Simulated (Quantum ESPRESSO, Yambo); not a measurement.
# Quasiparticle gap of CdTe (F-43m) in Yambo, part 2 of 3

Aim: the G0W0 gap of CdTe (F-43m) on PBE, step by step.

Quantum ESPRESSO 7.5 and Yambo 5.3.0; PBE and many-body steps on it, plane waves. Known limits of the many-body steps: not at the basis limit; no spin-orbit coupling; coarse k mesh.

So far. Step 2 (Ground state): The gap is direct, at Γ. Step 3 (Bands along the symmetry lines): The gap is 0.770 eV, as in the run before at this level.

### 4. Empty states on the mesh, 4×4×4 mesh, 122 bands

Level of this step: DFT, PBE, plane waves, norm-conserving pseudopotentials (Quantum ESPRESSO).

The sums over transitions need many empty states on a uniform mesh; this step solves for them.

pw.in reads:

```
&control
  calculation = 'nscf'
  prefix = 'x'
  outdir = 'o'
  pseudo_dir = 'pseudo'
/
&system
  ibrav = 0
  nat = 2
  ntyp = 2
  ecutwfc = 94.0
  nbnd = 122
  force_symmorphic = .true.
/
&electrons
  conv_thr = 1e-9
  electron_maxstep = 80
  diago_full_acc = .true.
  diago_thr_init = 5e-6
/
ATOMIC_SPECIES
  Cd 112.41 Cd.upf
  Te 127.6 Te.upf
CELL_PARAMETERS angstrom
  0.0000000000 3.2400000000 3.2400000000
  3.2400000000 0.0000000000 3.2400000000
  3.2400000000 3.2400000000 0.0000000000
ATOMIC_POSITIONS crystal
  Cd 0.0000000000 0.0000000000 0.0000000000
  Te 0.2500000000 0.2500000000 0.2500000000
K_POINTS automatic
  4 4 4 0 0 0
```

Launch:

```bash
> OMP_NUM_THREADS=1 mpirun -n 4 pw.x -nk 4 -in pw.in > pw.out
```

Log:

```text
[banner, memory and clock lines left out]
Program PWSCF v.7.5 starts

     Atomic positions and unit cell read from directory:
     o/x.save/

     Message from routine setup:
     using ibrav=0 with symmetry is DISCOURAGED, use correct ibrav instead

     G-vector sticks info

     bravais-lattice index     =            0
     lattice parameter (alat)  =       8.6588  a.u.
     unit-cell volume          =     459.0517 (a.u.)^3
     number of atoms/cell      =            2
     number of atomic types    =            2
     number of electrons       =        44.00
     number of Kohn-Sham states=          122
     kinetic-energy cutoff     =      94.0000  Ry
     charge density cutoff     =     376.0000  Ry
     Exchange-correlation= PBE
                           (   1   4   3   4   0   0   0)

     celldm(1)=   8.658823  celldm(2)=   0.000000  celldm(3)=   0.000000
     celldm(4)=   0.000000  celldm(5)=   0.000000  celldm(6)=   0.000000

     crystal axes: (cart. coord. in units of alat)
               a(1) = (   0.000000   0.707107   0.707107 )
               a(2) = (   0.707107   0.000000   0.707107 )
               a(3) = (   0.707107   0.707107   0.000000 )

     reciprocal axes: (cart. coord. in units 2 pi/alat)
               b(1) = ( -0.707107  0.707107  0.707107 )
               b(2) = (  0.707107 -0.707107  0.707107 )
               b(3) = (  0.707107  0.707107 -0.707107 )
     Pseudo is Norm-conserving + core correction, Zval = 20.0
     Generated using ONCVPSP code by D. R. Hamann
     Using radial grid of 1368 points,  6 beta functions with:
     Pseudo is Norm-conserving + core correction, Zval = 24.0
     Generated using ONCVPSP code by D. R. Hamann
     Using radial grid of 1294 points,  8 beta functions with:
     Cd               20.00   112.41000     Cd( 1.00)
     Te               24.00   127.60000     Te( 1.00)

     24 Sym. Ops. (no inversion) found

   Cartesian axes

     site n.     atom                  positions (alat units)
         1        Cd     tau(   1) = (   0.0000000   0.0000000   0.0000000  )
         2        Te     tau(   2) = (   0.3535534   0.3535534   0.3535534  )

     number of k points=     8
                       cart. coord. in units 2pi/alat
        k(    1) = (   0.0000000   0.0000000   0.0000000), wk =   0.0312500
        k(    2) = (   0.1767767   0.1767767  -0.1767767), wk =   0.2500000
        k(    3) = (  -0.3535534  -0.3535534   0.3535534), wk =   0.1250000
[...]
k(    7) = (  -0.7071068   0.0000000   0.0000000), wk =   0.0937500
        k(    8) = (  -0.7071068   0.3535534   0.0000000), wk =   0.1875000

     Dense  grid:    56833 G-vectors     FFT dimensions: (  54,  54,  54)

     The potential is recalculated from file :
     o/x.save/charge-density

     Starting wfcs are   23 randomized atomic wfcs +   99 random wfcs

     Band Structure Calculation

     End of band structure calculation

          k = 0.0000 0.0000 0.0000 (  7119 PWs)   bands (ev):

  -150.4559-100.4824-100.4824-100.4824 -93.9054 -54.9602 -54.9602 -54.9602
   -27.7572 -27.7572 -27.7572 -27.7493 -27.7493  -2.9059  -0.0114  -0.0114
    -0.0114   0.2488   0.2488   8.2696   8.2696   8.2696   9.0401  12.8896
    12.8896  12.8896  15.7323  17.7425  17.7425  18.3490  18.3490  18.3490
[...]
[... 4 further rows ...]
[...]
75.0650  75.0651

          k = 0.1768 0.1768-0.1768 (  7075 PWs)   bands (ev):

  -150.4559-100.4824-100.4824-100.4824 -93.9054 -54.9602 -54.9602 -54.9602
[...]
[... 4 further rows ...]
[...]
74.8974  75.7476

          k =-0.3536-0.3536 0.3536 (  7120 PWs)   bands (ev):

  -150.4559-100.4824-100.4824-100.4824 -93.9054 -54.9603 -54.9602 -54.9602
[...]
50.0998  50.9654  50.9654  51.3953  52.8916  52.8916  53.7707  54.0719
     [... 4 further rows ...]
    71.9145  72.0256  72.7539  72.7539  73.8694  74.2684  75.0743  75.3252
    75.3253  76.1338

          k = 0.3536 0.0000 0.0000 (  7059 PWs)   bands (ev):

     [... further k-points ...]

     highest occupied, lowest unoccupied level (ev):     8.2696    9.0401

     XML data file, pseudopotentials, collected wavefunctions
```

The job ended after 21 s (4 MPI ranks of Arm Neoverse V1, shared host; peak memory 0.53 GiB).

Numbers from this step:

| Property | Result |
| --- | --- |
| gap | 0.7705 eV |
| k of the valence top | 0, 0, 0 |
| k of the conduction bottom | 0, 0, 0 |
| least direct gap | 0.7705 eV |
| k points computed | 8 |
| lowest point of the top converged band, above the valence top | 65.9721 eV |

On this mesh the gap is 0.770 eV.

### 5. Conversion and set-up

This step: Yambo 5.3.0; conversion and set-up on PBE, plane waves, norm-conserving pseudopotentials.

The states are converted to the many-body program's format and the q mesh is built.

Launch:

```bash
> (cd o/x.save; p2y > p2y.log; mv SAVE ../..); yambo > setup.log
```

Log:

```text
 Yambo, version 5.3.0

 [02] CORE Variables Setup
 =========================

  [02.01] Unit cells
  ==================

  Cell kind             :  FCC
  Atoms in the cell     :  Cd  Te
  number of Cd atoms    :  1
  number of Te atoms    :  1

  List of atomic masses
  Mass of Cd    :  112.4100
  Mass of Te    :  127.6000

  List of atomic coordinates    : [cc]
  Cd1       :  0.000000  0.000000  0.000000  order 1
  Te1       :  3.061356  3.061356  3.061356  order 2

  Alat factors          :  6.122713  6.122713  6.122713 [a.u.]
  Direct lattice volume :  459.0517 [a.u.]
  Direct lattice vectors:  A[ 1 ]  A[ 2 ]  A[ 3 ]
   A[ 1 ]:  0.000000  1.000000  1.000000  [iru]
   0.000000  6.122713  6.122713  [cc]
   A[ 2 ]:  1.000000  0.000000  1.000000  [iru]
   6.122713  0.000000  6.122713  [cc]
   A[ 3 ]:  1.000000  1.000000  0.000000  [iru]
   6.122713  6.122713  0.000000  [cc]

  Recip. lattice volume :  0.540354 [a.u.]
  Recip. lattice vectors:  B[ 1 ]  B[ 2 ]  B[ 3 ]
   B[ 1 ]: -0.500000  0.500000  0.500000  [iku]
  -0.513105  0.513105  0.513105  [cc]
   B[ 2 ]:  0.500000 -0.500000  0.500000  [iku]
   0.513105 -0.513105  0.513105  [cc]
   B[ 3 ]:  0.500000  0.500000 -0.500000  [iku]
   0.513105  0.513105 -0.513105  [cc]

  [02.02] Symmetries
  ==================

  Inversion symmetry    : yes
  Spatial inversion     : no
  Inversion index       :  25
  K-space Time-reversal : yes
  Magnetic symmetries   : no
  Time-reversal derived K-space symmetries:   25   48
  Group table correct   : yes
  Symmetries units      :  [cc]

   [S  1]:   1.0000      0.54281E-17  0.54281E-17  0.54281E-17   1.0000     -0.54281E-17 -0.54281E-17 -0.54281E-17   1.0000
   [S  2]:  -1.0000     -0.54281E-17  0.54281E-17 -0.54281E-17  -1.0000     -0.54281E-17  0.54281E-17  0.54281E-17   1.0000
   [S  3]:  -1.0000      0.54281E-17 -0.54281E-17 -0.54281E-17   1.0000      0.54281E-17  0.54281E-17 -0.54281E-17  -1.0000
[...]
[S  9]:  0.54281E-17   1.0000      0.54281E-17 -0.54281E-17  0.54281E-17   1.0000       1.0000     -0.54281E-17 -0.54281E-17
   [S 10]:  0.54281E-17  -1.0000     -0.54281E-17 -0.54281E-17 -0.54281E-17  -1.0000       1.0000      0.54281E-17  0.54281E-17
     [... 36 further rows ...]
   [S*47]:   1.0000      0.54281E-17 -0.54281E-17  0.54281E-17 -0.54281E-17  -1.0000     -0.54281E-17   1.0000      0.54281E-17
   [S*48]:   1.0000     -0.54281E-17  0.54281E-17  0.54281E-17  0.54281E-17   1.0000     -0.54281E-17  -1.0000     -0.54281E-17

  [02.03] Reciprocal space
  ========================

  nG shells         :   480
  nG charge         :   56833
  nG WFs            :   8335
  nC WFs            :   7120
  G-vecs. in first 48 shells:  [ Number ]
     1    9   15   27   51   59   65   89  113
    137   169   181   229   259   283   307   331   339
    387   411   459   531   537   561   609   645   701
[...]
1639  1687  1759
  ...
[...]
K/Q-points units:
  rlu = crystal or reduced units; cc = cartesian coordinates; iku = interal k-units

  K [1]          [rlu]:  0.000000  0.000000  0.000000
         WF components:   7119
  K [2]          [rlu]: -0.71308E-17 -0.71308E-17  0.25000
         WF components:   7075
  K [3]          [rlu]:  0.14262E-16  0.14262E-16 -0.50000
         WF components:   7120
  K [4]          [rlu]: -0.21313E-17  0.25000      0.25000
         WF components:   7059
  K [5]          [rlu]: -0.70720E-17  0.25000     -0.50000
         WF components:   7053
  [... 2 further k-points ...]
  K [8]          [rlu]:  0.250000 -0.500000 -0.250000
         WF components:   7060

  [02.05] Energies & Occupations
  ==============================

  [X] === General ===
  [X] Electronic Temperature                        :  0.000000  0.000000 [eV K]
  [X] Bosonic    Temperature                        :  0.000000  0.000000 [eV K]
  [X] Finite Temperature mode                       : no
  [X] El. density                                   :  0.64683E+24 [cm-3]
  [X] Fermi Level                                   :  8.269562 [eV]

  [X] === Gaps and Widths ===
  [X] Conduction Band Min                           :  0.770493 [eV]
  [X] Valence Band Max                              :  0.000000 [eV]
  [X] Filled Bands                                  :  22
  [X] Empty Bands                                   :   23  122
  [X] Direct Gap                                    :  0.770493 [eV]
  [X] Direct Gap localized at k                     :  1
  [X] Indirect Gap                                  :  0.770493 [eV]
  [X] Indirect Gap between kpts                     :  1  1
  [X] Last valence band width                       :  2.192418 [eV]
  [X] 1st conduction band width                     :  3.488558 [eV]

  E @ K [1]:  [eV]
  -158.7255 -108.7520 -108.7520 -108.7520 -102.1750  -63.2298  -63.2298  -63.2298
  -36.02678 -36.02678 -36.02678 -36.01889 -36.01889 -11.17550  -8.28099  -8.28099
   -8.28099     -8.02074     -8.02074    -0.464539E-8 -0.171746E-8   0.00000     0.770493      4.62005
[...]
occ @ K [1]
[...]
E @ K [2]:  [eV]
[...]
occ @ K [2]
[...]
E @ K [3]:  [eV]
[...]
occ @ K [3]
[...]
E @ K [4]:  [eV]
[...]
occ @ K [4]
[...]
E @ K [5]:  [eV]
[...]
occ @ K [5]
[...]
[... 2 further k-points ...]
  E @ K [8]:  [eV]
[...]
occ @ K [8]
[...]
0.000000  0.000000  0.000000  0.000000  0.000000  0.000000  0.000000  0.000000
   0.000000  0.000000  0.000000  0.000000  0.000000  0.000000  0.000000  0.000000

 [03] Transferred momenta grid and indexing
 ==========================================

 IBZ Q-points                                      :   8
 BZ  Q-points                                      :   64

 K/Q-points units:
 rlu = crystal or reduced units; cc = cartesian coordinates; iku = interal k-units

 Q [1]          [rlu]:  0.000000  0.000000  0.000000
 Q [2]          [rlu]: -0.71308E-17 -0.71308E-17  0.25000
 Q [3]          [rlu]:  0.14262E-16  0.14262E-16 -0.50000
[...]
Q [7]          [rlu]:  0.42627E-17 -0.50000     -0.50000
 Q [8]          [rlu]:  0.250000 -0.500000 -0.250000

  [03.01] X indexes
  =================

   [03.01.01] Sigma indexes
   ========================

 [06] Game Over & Game summary
```

Hardware: 1 MPI rank.

(Part 2 of 3 ends here.)

[Paths, hosts, dates, memory and timing lines, banners, echoed tables and standing remarks are left out of the program output.]

[Logs are printed without paths, hosts, clocks, repeated set-up lines and the standing remarks that a program may print on its own settings, such as how far it seeks lower states.]

[Runs of the session that timed out or met a known fault of the program may be left out.]

[Hosts, paths, dates, database ids (printed as entryN), source tags and the programs' standing remarks are cut or masked in the printed files.]
